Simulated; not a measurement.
## Charge state −1 of Sr_Al in Al2O3 (R-3c)

Wanted: the geometry of Sr_Al at charge −1 in Al2O3 (R-3c), and the states that it brings. We take a cell of 80 host atoms with 1 Al taken out and 1 Sr put in.

Program: an electronic-structure code. Level of theory: plane-wave PAW DFT, PBEsol; relaxation and single points of a defect supercell at fixed charge in a uniform background. Results are calculated unless marked as measured.

## (1) Set-up

The cell holds 80 atoms: 31 Al, 1 Sr and 48 O. Cell: a = 10.278 Å, b = 10.278 Å, c = 10.278 Å, α = 55.3°, β = 55.3°, γ = 55.3°. It derives from Al2O3 (space group R-3c). Nearest the centre at fractional (0.426, 0.426, 0.426): Sr2 at 0.00 Å, O49 at 1.86 Å, O20 at 1.86 Å, O26 at 1.86 Å, O47 at 1.97 Å, O25 at 1.97 Å, O18 at 1.97 Å, Al1 at 2.66 Å. The cell carries charge −1.

The host's dielectric constants go in as inputs: (3.29, 3.29, 3.26) for the electrons alone, (9.66, 9.66, 11.75) with the ions, from a response run on this crystal (DFPT, PBEsol) at that run's own cell.

The cell's shortest repeat is 9.5 Å.

## (2) Relaxation, PBEsol

Each atom starts 0.05 Å or so off its site in a random direction: a symmetric start keeps its symmetry, and would miss off-centre moves and Jahn–Teller distortions. Forces are taken at one point at (¼, ¼, ¼). The cell holds 1 electron more than the neutral one, with a uniform background that keeps it neutral on the whole.

The input, qm1.relax/input.yaml:

```yaml
crystal:
  lattice:
    - [4.77330533, 2.75586912, 8.67524507]
    - [-4.77330533, 2.75586912, 8.67524507]
    - [0.0, -5.51173823, 8.67524507]
  atoms:
    - { symbol: Al, position: [0.3239766, 0.3239766, 0.3239766] }
    - { symbol: Sr, position: [0.4260234, 0.4260234, 0.4260234] }
    - { symbol: Al, position: [0.0739766, 0.0739766, 0.0739766] }
    - { symbol: Al, position: [0.1760234, 0.1760234, 0.1760234] }
    - { symbol: O, position: [0.22208415, 0.02791585, 0.375] }
    - { symbol: O, position: [0.47208415, 0.125, 0.27791585] }
    - { symbol: O, position: [0.02791585, 0.375, 0.22208415] }
    - { symbol: O, position: [0.375, 0.22208415, 0.02791585] }
    - { symbol: O, position: [0.125, 0.27791585, 0.47208415] }
    - { symbol: O, position: [0.27791585, 0.47208415, 0.125] }
    - { symbol: Al, position: [0.3239766, 0.3239766, 0.8239766] }
    - { symbol: Al, position: [0.4260234, 0.4260234, 0.9260234] }
    - { symbol: Al, position: [0.0739766, 0.0739766, 0.5739766] }
    - { symbol: Al, position: [0.1760234, 0.1760234, 0.6760234] }
    - { symbol: O, position: [0.22208415, 0.02791585, 0.875] }
    - { symbol: O, position: [0.47208415, 0.125, 0.77791585] }
    - { symbol: O, position: [0.02791585, 0.375, 0.72208415] }
    - { symbol: O, position: [0.375, 0.22208415, 0.52791585] }
    - { symbol: O, position: [0.125, 0.27791585, 0.97208415] }
    - { symbol: O, position: [0.27791585, 0.47208415, 0.625] }
    - { symbol: Al, position: [0.3239766, 0.8239766, 0.3239766] }
    - { symbol: Al, position: [0.4260234, 0.9260234, 0.4260234] }
    - { symbol: Al, position: [0.0739766, 0.5739766, 0.0739766] }
    - { symbol: Al, position: [0.1760234, 0.6760234, 0.1760234] }
    - { symbol: O, position: [0.22208415, 0.52791585, 0.375] }
    - { symbol: O, position: [0.47208415, 0.625, 0.27791585] }
    - { symbol: O, position: [0.02791585, 0.875, 0.22208415] }
    - { symbol: O, position: [0.375, 0.72208415, 0.02791585] }
    - { symbol: O, position: [0.125, 0.77791585, 0.47208415] }
    - { symbol: O, position: [0.27791585, 0.97208415, 0.125] }
    - { symbol: Al, position: [0.3239766, 0.8239766, 0.8239766] }
    - { symbol: Al, position: [0.4260234, 0.9260234, 0.9260234] }
    - { symbol: Al, position: [0.0739766, 0.5739766, 0.5739766] }
    - { symbol: Al, position: [0.1760234, 0.6760234, 0.6760234] }
    - { symbol: O, position: [0.22208415, 0.52791585, 0.875] }
    - { symbol: O, position: [0.47208415, 0.625, 0.77791585] }
    - { symbol: O, position: [0.02791585, 0.875, 0.72208415] }
    - { symbol: O, position: [0.375, 0.72208415, 0.52791585] }
    - { symbol: O, position: [0.125, 0.77791585, 0.97208415] }
    - { symbol: O, position: [0.27791585, 0.97208415, 0.625] }
    - { symbol: Al, position: [0.8239766, 0.3239766, 0.3239766] }
    - { symbol: Al, position: [0.9260234, 0.4260234, 0.4260234] }
    - { symbol: Al, position: [0.5739766, 0.0739766, 0.0739766] }
    - { symbol: Al, position: [0.6760234, 0.1760234, 0.1760234] }
    - { symbol: O, position: [0.72208415, 0.02791585, 0.375] }
    - { symbol: O, position: [0.97208415, 0.125, 0.27791585] }
    - { symbol: O, position: [0.52791585, 0.375, 0.22208415] }
    - { symbol: O, position: [0.875, 0.22208415, 0.02791585] }
    - { symbol: O, position: [0.625, 0.27791585, 0.47208415] }
    - { symbol: O, position: [0.77791585, 0.47208415, 0.125] }
    - { symbol: Al, position: [0.8239766, 0.3239766, 0.8239766] }
    - { symbol: Al, position: [0.9260234, 0.4260234, 0.9260234] }
    - { symbol: Al, position: [0.5739766, 0.0739766, 0.5739766] }
    - { symbol: Al, position: [0.6760234, 0.1760234, 0.6760234] }
    - { symbol: O, position: [0.72208415, 0.02791585, 0.875] }
    - { symbol: O, position: [0.97208415, 0.125, 0.77791585] }
    - { symbol: O, position: [0.52791585, 0.375, 0.72208415] }
    - { symbol: O, position: [0.875, 0.22208415, 0.52791585] }
    - { symbol: O, position: [0.625, 0.27791585, 0.97208415] }
    - { symbol: O, position: [0.77791585, 0.47208415, 0.625] }
    - { symbol: Al, position: [0.8239766, 0.8239766, 0.3239766] }
    - { symbol: Al, position: [0.9260234, 0.9260234, 0.4260234] }
    - { symbol: Al, position: [0.5739766, 0.5739766, 0.0739766] }
    - { symbol: Al, position: [0.6760234, 0.6760234, 0.1760234] }
    - { symbol: O, position: [0.72208415, 0.52791585, 0.375] }
    - { symbol: O, position: [0.97208415, 0.625, 0.27791585] }
    - { symbol: O, position: [0.52791585, 0.875, 0.22208415] }
    - { symbol: O, position: [0.875, 0.72208415, 0.02791585] }
    - { symbol: O, position: [0.625, 0.77791585, 0.47208415] }
    - { symbol: O, position: [0.77791585, 0.97208415, 0.125] }
    - { symbol: Al, position: [0.8239766, 0.8239766, 0.8239766] }
    - { symbol: Al, position: [0.9260234, 0.9260234, 0.9260234] }
    - { symbol: Al, position: [0.5739766, 0.5739766, 0.5739766] }
    - { symbol: Al, position: [0.6760234, 0.6760234, 0.6760234] }
    - { symbol: O, position: [0.72208415, 0.52791585, 0.875] }
    - { symbol: O, position: [0.97208415, 0.625, 0.77791585] }
    - { symbol: O, position: [0.52791585, 0.875, 0.72208415] }
    - { symbol: O, position: [0.875, 0.72208415, 0.52791585] }
    - { symbol: O, position: [0.625, 0.77791585, 0.97208415] }
    - { symbol: O, position: [0.77791585, 0.97208415, 0.625] }
  host:
    repeats: [2, 2, 2]
    atoms:
      - { symbol: Al, position: [0.6479532, 0.6479532, 0.6479532] }
      - { symbol: Al, position: [0.8520468, 0.8520468, 0.8520468] }
      # ... 8 more atoms of the perfect host
total_charge: -1
basis:
  ecutwfc: 420
  xc_grid: 2
hamiltonian:
  xc: pbesol
  pseudopotentials: { kind: paw, paw: { folder: soft_1 }, xc_functional: pbe }
kpoints:
  mp_grid: { grid: [1, 1, 1], shift: [0.25, 0.25, 0.25] }
scf:
  occupations: { method: fixed }
  max_iter: 100
output:
  forces: true
  charged_corrections:
    epsilon: [3.29, 3.29, 3.26]
    static_epsilon: [9.66, 9.66, 11.75]
    defect_position: [0.426023, 0.426023, 0.426023]
relax:
  f_tol: 0.02
  max_steps: 80
  random_displacement: { amplitude: 0.05, seed: 2352 }
checkpoint:
  write: "../qm1.relax.run"
  compress: false
  write_wavefunctions: true
  write_every: 100000
```

Run with:

```bash
> dft run input.yaml --threads 4 --pin off --max-ram 7536MiB --backend cpu --events-out ev --progress --plain --runs-dir out
```

Numbers of over 12 decimals in the logs are rounded to 6 here.

Log:

```text
[... repeated set-up lines and file paths are left out, and long positions are rounded to six places ...]
Engine: dft, aarch64-unknown-linux-gnu
Pseudopotentials: kind: paw
Pseudopotential: Al, paw, valence charge 3, recommended cutoff 420 eV (normal), soft_1/Al.paw
Pseudopotential: Sr, paw, valence charge 10, recommended cutoff 420 eV (normal), soft_1/Sr.paw
Pseudopotential: O, paw, valence charge 6, recommended cutoff 420 eV (normal), soft_1/O.paw
Functional definition: PBEsol
  exchange = pbesol_x
  correlation = pbesol_c
Crystal: 80 atoms, lattice volume = 684.717 Å³
Basis set: ecut = 420 eV, 13355 PW (Γ), exchange–correlation on 144×144×144 points (8 copies of the dense FFT grid, shifted against one another)
Bands: 276, of which v1, the nominal top of the filled ones, is band 196 counted from 1 (195 counted from 0)
Symmetry: 1 space group operations
k-points: 1
Non-local potential: Al, projectors of the file, l = 0: 2, l = 1: 2, l = 2: 1
Non-local potential: Sr, projectors of the file, l = 0: 3, l = 1: 2, l = 2: 2
Non-local potential: O, projectors of the file, l = 0: 2, l = 1: 2, l = 2: 1
PAW form: soft (Blöchl's): semilocal exchange-correlation on the pseudo side does not see the compensation charge
PAW frozen core: Al, regenerated for the run's functional, and the local potential with it (the file was generated under x = pbe(κ = 0.804, μ = 0.219515), c = pbe(β = 0.066725))
PAW frozen core: Sr, regenerated for the run's functional, and the local potential with it (the file was generated under x = pbe(κ = 0.804, μ = 0.219515), c = pbe(β = 0.066725))
PAW frozen core: O, regenerated for the run's functional, and the local potential with it (the file was generated under x = pbe(κ = 0.804, μ = 0.219515), c = pbe(β = 0.066725))
PAW one-centre angular grid: Al, 110 points (default); XC on 64 Gauss nodes
PAW one-centre angular grid: Sr, 110 points (default); XC on 64 Gauss nodes
PAW one-centre angular grid: O, 110 points (default); XC on 64 Gauss nodes
Initial density: superposition of atomic densities (chi_scale 0.1, normalization cell, long waves kept (reshape's long-wave potential 0.27 eV rms))
Initial wavefunctions: pseudopotential atomic-orbital guess
Functional: x = pbesol(κ = 0.804, μ = 0.123457), c = pbesol(β = 0.046)
SCF iter   1: F=—  HF=-46809.260508 eV  |F-HF|=—  |Δ(HF+E_count)|=         —  Δρ=1.16e-1  dr2=1.15e2  ethr=3.10e-3  ⟨swp⟩=7.0  Hψ=1099  notcnv=0  defer=77
preconditioner: auto → Resta (q_TF=auto, 2.486 Å⁻¹)  ε∞=3.3  [insulator: Δε(μ)=6.086 eV  Ē_g=18.317 eV  n_scr=174 (ndim 8)  ℏωp=28.0 eV  f_vac=0.000  ε∞_Penn≈3.3]
SCF iter   2: F=—  HF=-46777.573552 eV  |F-HF|=—  |Δ(HF+E_count)|=    3.17e1  Δρ=4.29e-2  dr2=1.45e1  ethr=3.10e-3  ⟨swp⟩=3.0  Hψ=490  notcnv=0  defer=78
SCF iter   3: F=—  HF=-46773.375932 eV  |F-HF|=—  |Δ(HF+E_count)|=    4.20e0  Δρ=1.82e-2  dr2=2.13e0  ethr=3.10e-3  ⟨swp⟩=2.0  Hψ=485  notcnv=0  defer=78
SCF iter   4: F=—  HF=-46772.850202 eV  |F-HF|=—  |Δ(HF+E_count)|=   5.26e-1  Δρ=3.87e-3  dr2=7.20e-2  ethr=5.43e-4  ⟨swp⟩=2.0  Hψ=433  notcnv=0  defer=78
SCF iter   5: F=—  HF=-46772.852412 eV  |F-HF|=—  |Δ(HF+E_count)|=   2.21e-3  Δρ=1.76e-3  dr2=1.43e-2  ethr=1.84e-5  ⟨swp⟩=3.0  Hψ=483  notcnv=0  defer=78
SCF iter   6: F=—  HF=-46772.849540 eV  |F-HF|=—  |Δ(HF+E_count)|=   2.87e-3  Δρ=3.94e-4  dr2=8.70e-4  ethr=3.66e-6  ⟨swp⟩=2.0  Hψ=380  notcnv=0  defer=78
SCF iter   7: F=—  HF=-46772.850200 eV  |F-HF|=—  |Δ(HF+E_count)|=   6.60e-4  Δρ=1.01e-4  dr2=5.80e-5  ethr=2.22e-7  ⟨swp⟩=2.0  Hψ=397  notcnv=0  defer=78
SCF iter   8: F=—  HF=-46772.850213 eV  |F-HF|=—  |Δ(HF+E_count)|=   1.29e-5  Δρ=5.32e-5  dr2=1.43e-5  ethr=2.55e-9  ⟨swp⟩=5.0  Hψ=824  notcnv=0
SCF iter   9: F=-46772.850211 eV  HF=-46772.850211 eV  |F-HF|=4.34e-8  |Δ(HF+E_count)|=   2.43e-6  Δρ=1.18e-5  dr2=7.73e-7  ethr=2.55e-9  ⟨swp⟩=4.0  Hψ=745  notcnv=0
SCF 1 converged in 9 iterations: F = -46772.850211 eV  dr2 = 7.73e-7
  greatest PAW one-centre occupation: 0.991 electrons in one spin orbital (limit 2), on the Sr atom at site 1 (counted from 0), in its partial waves of l = 0
relax step   1: F+E_penalty+E_count = -46772.85021057 eV  Δ(F+E_penalty+E_count) = +0.000e0 eV  max|allowed force component| = 1.085e1 eV/Å  Δτ_max = 0.0000 Å  (9 SCF iters, dr2 threshold 1.00e-5 eV, accepted)
[... the SCF cycles and remarks between the steps are left out from here to the last step ...]
relax step   2: F+E_penalty+E_count = -46780.79235474 eV  Δ(F+E_penalty+E_count) = -7.942e0 eV  max|allowed force component| = 3.944e0 eV/Å  Δτ_max = 0.1978 Å  (6 SCF iters, dr2 threshold 1.00e-4 eV, accepted)
relax step   3: F+E_penalty+E_count = -46783.28405614 eV  Δ(F+E_penalty+E_count) = -2.492e0 eV  max|allowed force component| = 1.269e0 eV/Å  Δτ_max = 0.1999 Å  (6 SCF iters, dr2 threshold 1.00e-4 eV, accepted)
relax step   4: F+E_penalty+E_count = -46783.74686800 eV  Δ(F+E_penalty+E_count) = -4.628e-1 eV  max|allowed force component| = 5.094e-1 eV/Å  Δτ_max = 0.2000 Å  (6 SCF iters, dr2 threshold 1.00e-4 eV, accepted)
relax step   5: F+E_penalty+E_count = -46783.83178972 eV  Δ(F+E_penalty+E_count) = -8.492e-2 eV  max|allowed force component| = 4.705e-2 eV/Å  Δτ_max = 0.0658 Å  (5 SCF iters, dr2 threshold 2.69e-5 eV, accepted)
SCF iter   1: F=—  HF=-46783.833363 eV  |F-HF|=—  |Δ(HF+E_count)|=         —  Δρ=4.77e-4  dr2=2.25e-3  ethr=5.47e-6  ⟨swp⟩=5.0  Hψ=524  notcnv=0  defer=78
SCF iter   2: F=—  HF=-46783.832791 eV  |F-HF|=—  |Δ(HF+E_count)|=   5.71e-4  Δρ=2.45e-4  dr2=5.64e-4  ethr=5.75e-7  ⟨swp⟩=2.0  Hψ=431  notcnv=0  defer=78
SCF iter   3: F=—  HF=-46783.832615 eV  |F-HF|=—  |Δ(HF+E_count)|=   1.76e-4  Δρ=8.81e-5  dr2=4.13e-5  ethr=1.44e-7  ⟨swp⟩=3.0  Hψ=358  notcnv=0  defer=78
SCF iter   4: F=—  HF=-46783.833067 eV  |F-HF|=—  |Δ(HF+E_count)|=   4.52e-4  Δρ=2.94e-5  dr2=3.90e-6  ethr=1.05e-8  ⟨swp⟩=2.0  Hψ=395  notcnv=0  defer=77
SCF iter   5: F=—  HF=-46783.833067 eV  |F-HF|=—  |Δ(HF+E_count)|=   4.11e-7  Δρ=5.81e-6  dr2=2.13e-7  ethr=9.95e-10  ⟨swp⟩=2.0  Hψ=398  notcnv=0  defer=77
SCF iter   6: F=-46783.833067 eV  HF=-46783.833067 eV  |F-HF|=3.14e-8  |Δ(HF+E_count)|=   1.50e-8  Δρ=3.32e-6  dr2=5.13e-8  ethr=2.55e-11  ⟨swp⟩=4.0  Hψ=819  notcnv=0
SCF 6 converged in 6 iterations: F = -46783.833067 eV  dr2 = 5.13e-8
relax step   6: F+E_penalty+E_count = -46783.83306695 eV  Δ(F+E_penalty+E_count) = -1.277e-3 eV  max|allowed force component| = 6.011e-3 eV/Å  Δτ_max = 0.0102 Å  (6 SCF iters, accepted)
NSCF: frozen V_eff on 1 k-points
the band table was solved once a step of the walk had ended and its energy, with any forces and stress, was formed, with the checks that follow a solve (1459 applications of the Hamiltonian). They found nothing against the state; [...]
SCF converged after 6 iterations
Free energy (F): -46783.833067 eV
Harris-Foulkes:  -46783.833067 eV  (|F-HF|=3.14e-8)
Internal energy: -46783.833067 eV  (E = F + TS)
E sigma→0 (E₀):  -46783.833067 eV
Fermi energy:    8.549129 eV
--- Per-component energies (eV) ---
  E_band       = 495.270757
  E_kinetic    = 9350.795858
  E_local      = -16104.869265  (includes V_loc(G=0)·N_el)
  E_nonlocal   = 3063.776269
  E_hartree    = 6012.377518
  E_xc         = -4835.837444
  E_vxc        = -5565.636535  (∫ρ·V_xc dr)
  E_paw        = -24369.397543  (= ΣΔE_a)
  E_vpaw       = -2273.597497  (= ΣTr[D̂ρ^β])
  E_aug_tail   = 0.038090  (compensation charges beyond the density's cutoff)
  E_ewald      = -19903.138029
  E_core_change = 2.421479  (= ΣΔE_core)
  E_smearing   = -0.000000  (= −TS)
  E_closure    = 0.000000  (closes the sum)
  E_deformation_potential = -18.982840  (in the stress; not in F)
  Σ components = -46783.833067   (vs F -46783.833067, Δ=0.00e0)
--- Forces (eV/Å), atoms counted from 1 ---
  atom   1  Al     0.00009239     0.00007979    -0.00236497
  atom   2  Sr    -0.00015783     0.00090200     0.00109830
  [... 15 atoms left out ...]
  atom  18  O     -0.00304358    -0.00186136    -0.00116921
  [... 1 atom left out ...]
  atom  20  O      0.00248421     0.00244245     0.00335412
  [... 4 atoms left out ...]
  atom  25  O     -0.00038570     0.00399747    -0.00158105
  atom  26  O      0.00087144    -0.00246924     0.00394212
  [... 20 atoms left out ...]
  atom  47  O      0.00333860    -0.00198773    -0.00128519
  [... 1 atom left out ...]
  atom  49  O     -0.00291657     0.00077399     0.00364551
  [... 3 atoms left out ...]
  atom  53  Al     0.00305288    -0.00051887    -0.00358692
  [... 9 atoms left out ...]
  atom  63  Al    -0.00105272     0.00292460    -0.00348390
  [... 17 atoms left out ...]
  max |Σ_I F_I| component: 3.88e-5 eV/Å
--- Charged-cell corrections in eV (Makov–Payne, q = -1.000 e, ε = [9.660, 9.660, 11.750]) ---
  F (periodic)     = -46783.833067  (uncorrected; the corrections below are reported, never added to it)
  E_corr1          = +0.228800  (monopole, q²α_M/2ε̄L, of the cell on which ε is isotropic)
  F Makov-Payne    = -46783.604267  (F + E_corr1; no measured alignment; for a localised charge, not one spread in a band: unchecked)
  no potential alignment in this run, which stands beside a crystal: run the host's input off dft write-host-input, and read the two finished runs by dft place-levels (neither reads a slab, a wire or a sheet, whose cell leaves a vacuum)
--- Band table (eV) ---
  k-point 0: bands = ["-22.2054", "-11.3489", "-10.8389", "-10.4688", [... 268 left out ...] "20.6765", "20.7676", "20.7881", "20.8544"]
--- Relaxed structure (6 steps of the walk, 6 accepted, 0 SCFs on fresh bases) ---
  F+E_penalty+E_count = -46783.83306695 eV   max|allowed force component| = 6.011e-3 eV/Å
  atoms:
    - { symbol: Al, position: [0.328403, 0.329114, 0.327972] }
    - { symbol: Sr, position: [0.444325, 0.445031, 0.443908] }
    [... 15 atoms left out ...]
    - { symbol: O, position: [0.378457, 0.206491, 0.529995] }
    [... 1 atom left out ...]
    - { symbol: O, position: [0.232872, 0.472487, 0.672028] }
    [... 4 atoms left out ...]
    - { symbol: O, position: [0.205784, 0.531137, 0.378029] }
    - { symbol: O, position: [0.471768, 0.673158, 0.232454] }
    [... 20 atoms left out ...]
    - { symbol: O, position: [0.530428, 0.379166, 0.205350] }
    [... 1 atom left out ...]
    - { symbol: O, position: [0.672458, 0.233589, 0.471336] }
    [... 3 atoms left out ...]
    - { symbol: Al, position: [0.577799, 0.069238, 0.571350] }
    [... 9 atoms left out ...]
    - { symbol: Al, position: [0.571780, 0.578506, 0.068099] }
    [... 17 atoms left out ...]
```

Run time: 60 s. Hardware: 4 threads of Arm Neoverse V1, shared host; peak memory 1.4 GiB; 3.7 min of CPU time.

Step by step:

```
step  energy less that of the first step (eV)  largest force component (eV/Å)
   1                                   0.0000                         10.8455
   2                                  -7.9421                          3.9443
   3                                 -10.4338                          1.2691
   4                                 -10.8967                          0.5094
   5                                 -10.9816                          0.0471
   6                                 -10.9829                          0.0060
```

The atoms that moved most (Å, from the sites as typed, ahead of the random displacement, the mean shift of all atoms taken out):

```
atom      dx      dy      dz  length
 Sr2   0.000   0.000   0.480   0.480
 O20  -0.214  -0.387   0.022   0.442
 O49   0.442   0.008   0.022   0.442
 O26  -0.228   0.378   0.022   0.442
 O18   0.094  -0.049  -0.086   0.137
 O47  -0.004   0.106  -0.086   0.137
 O25  -0.090  -0.057  -0.086   0.137
 O80   0.106  -0.050  -0.027   0.120
```

The largest force component ends at 0.0060 eV/Å, within the tolerance of 0.02 eV/Å. The energy fell by 10.98 eV, counted from the randomly displaced start.

Neighbours of Sr2 at the end:

```
atom  distance (Å)
 O20         2.135
 O49         2.135
 O26         2.135
 O18         2.448
 O25         2.448
 O47         2.448
 O57         2.933
 O38         2.933
 O65         2.933
Al53         2.963
Al33         2.963
Al63         2.963
```

(Continued in part 2 of 2.)

[Logs are printed without paths, hosts, clocks, repeated set-up lines and the standing remarks that a program may print on its own settings, such as how far it seeks lower states.]

[Hosts, paths, dates, database ids (printed as entryN), source tags and the programs' standing remarks are cut or masked in the printed files.]

[A defect's name tells the site on which it was built; relaxed atoms can leave that site.]

[For some hosts the program warned that the k-mesh of the response run may be too coarse for force constants and the static dielectric constant; such warnings are not shown here.]
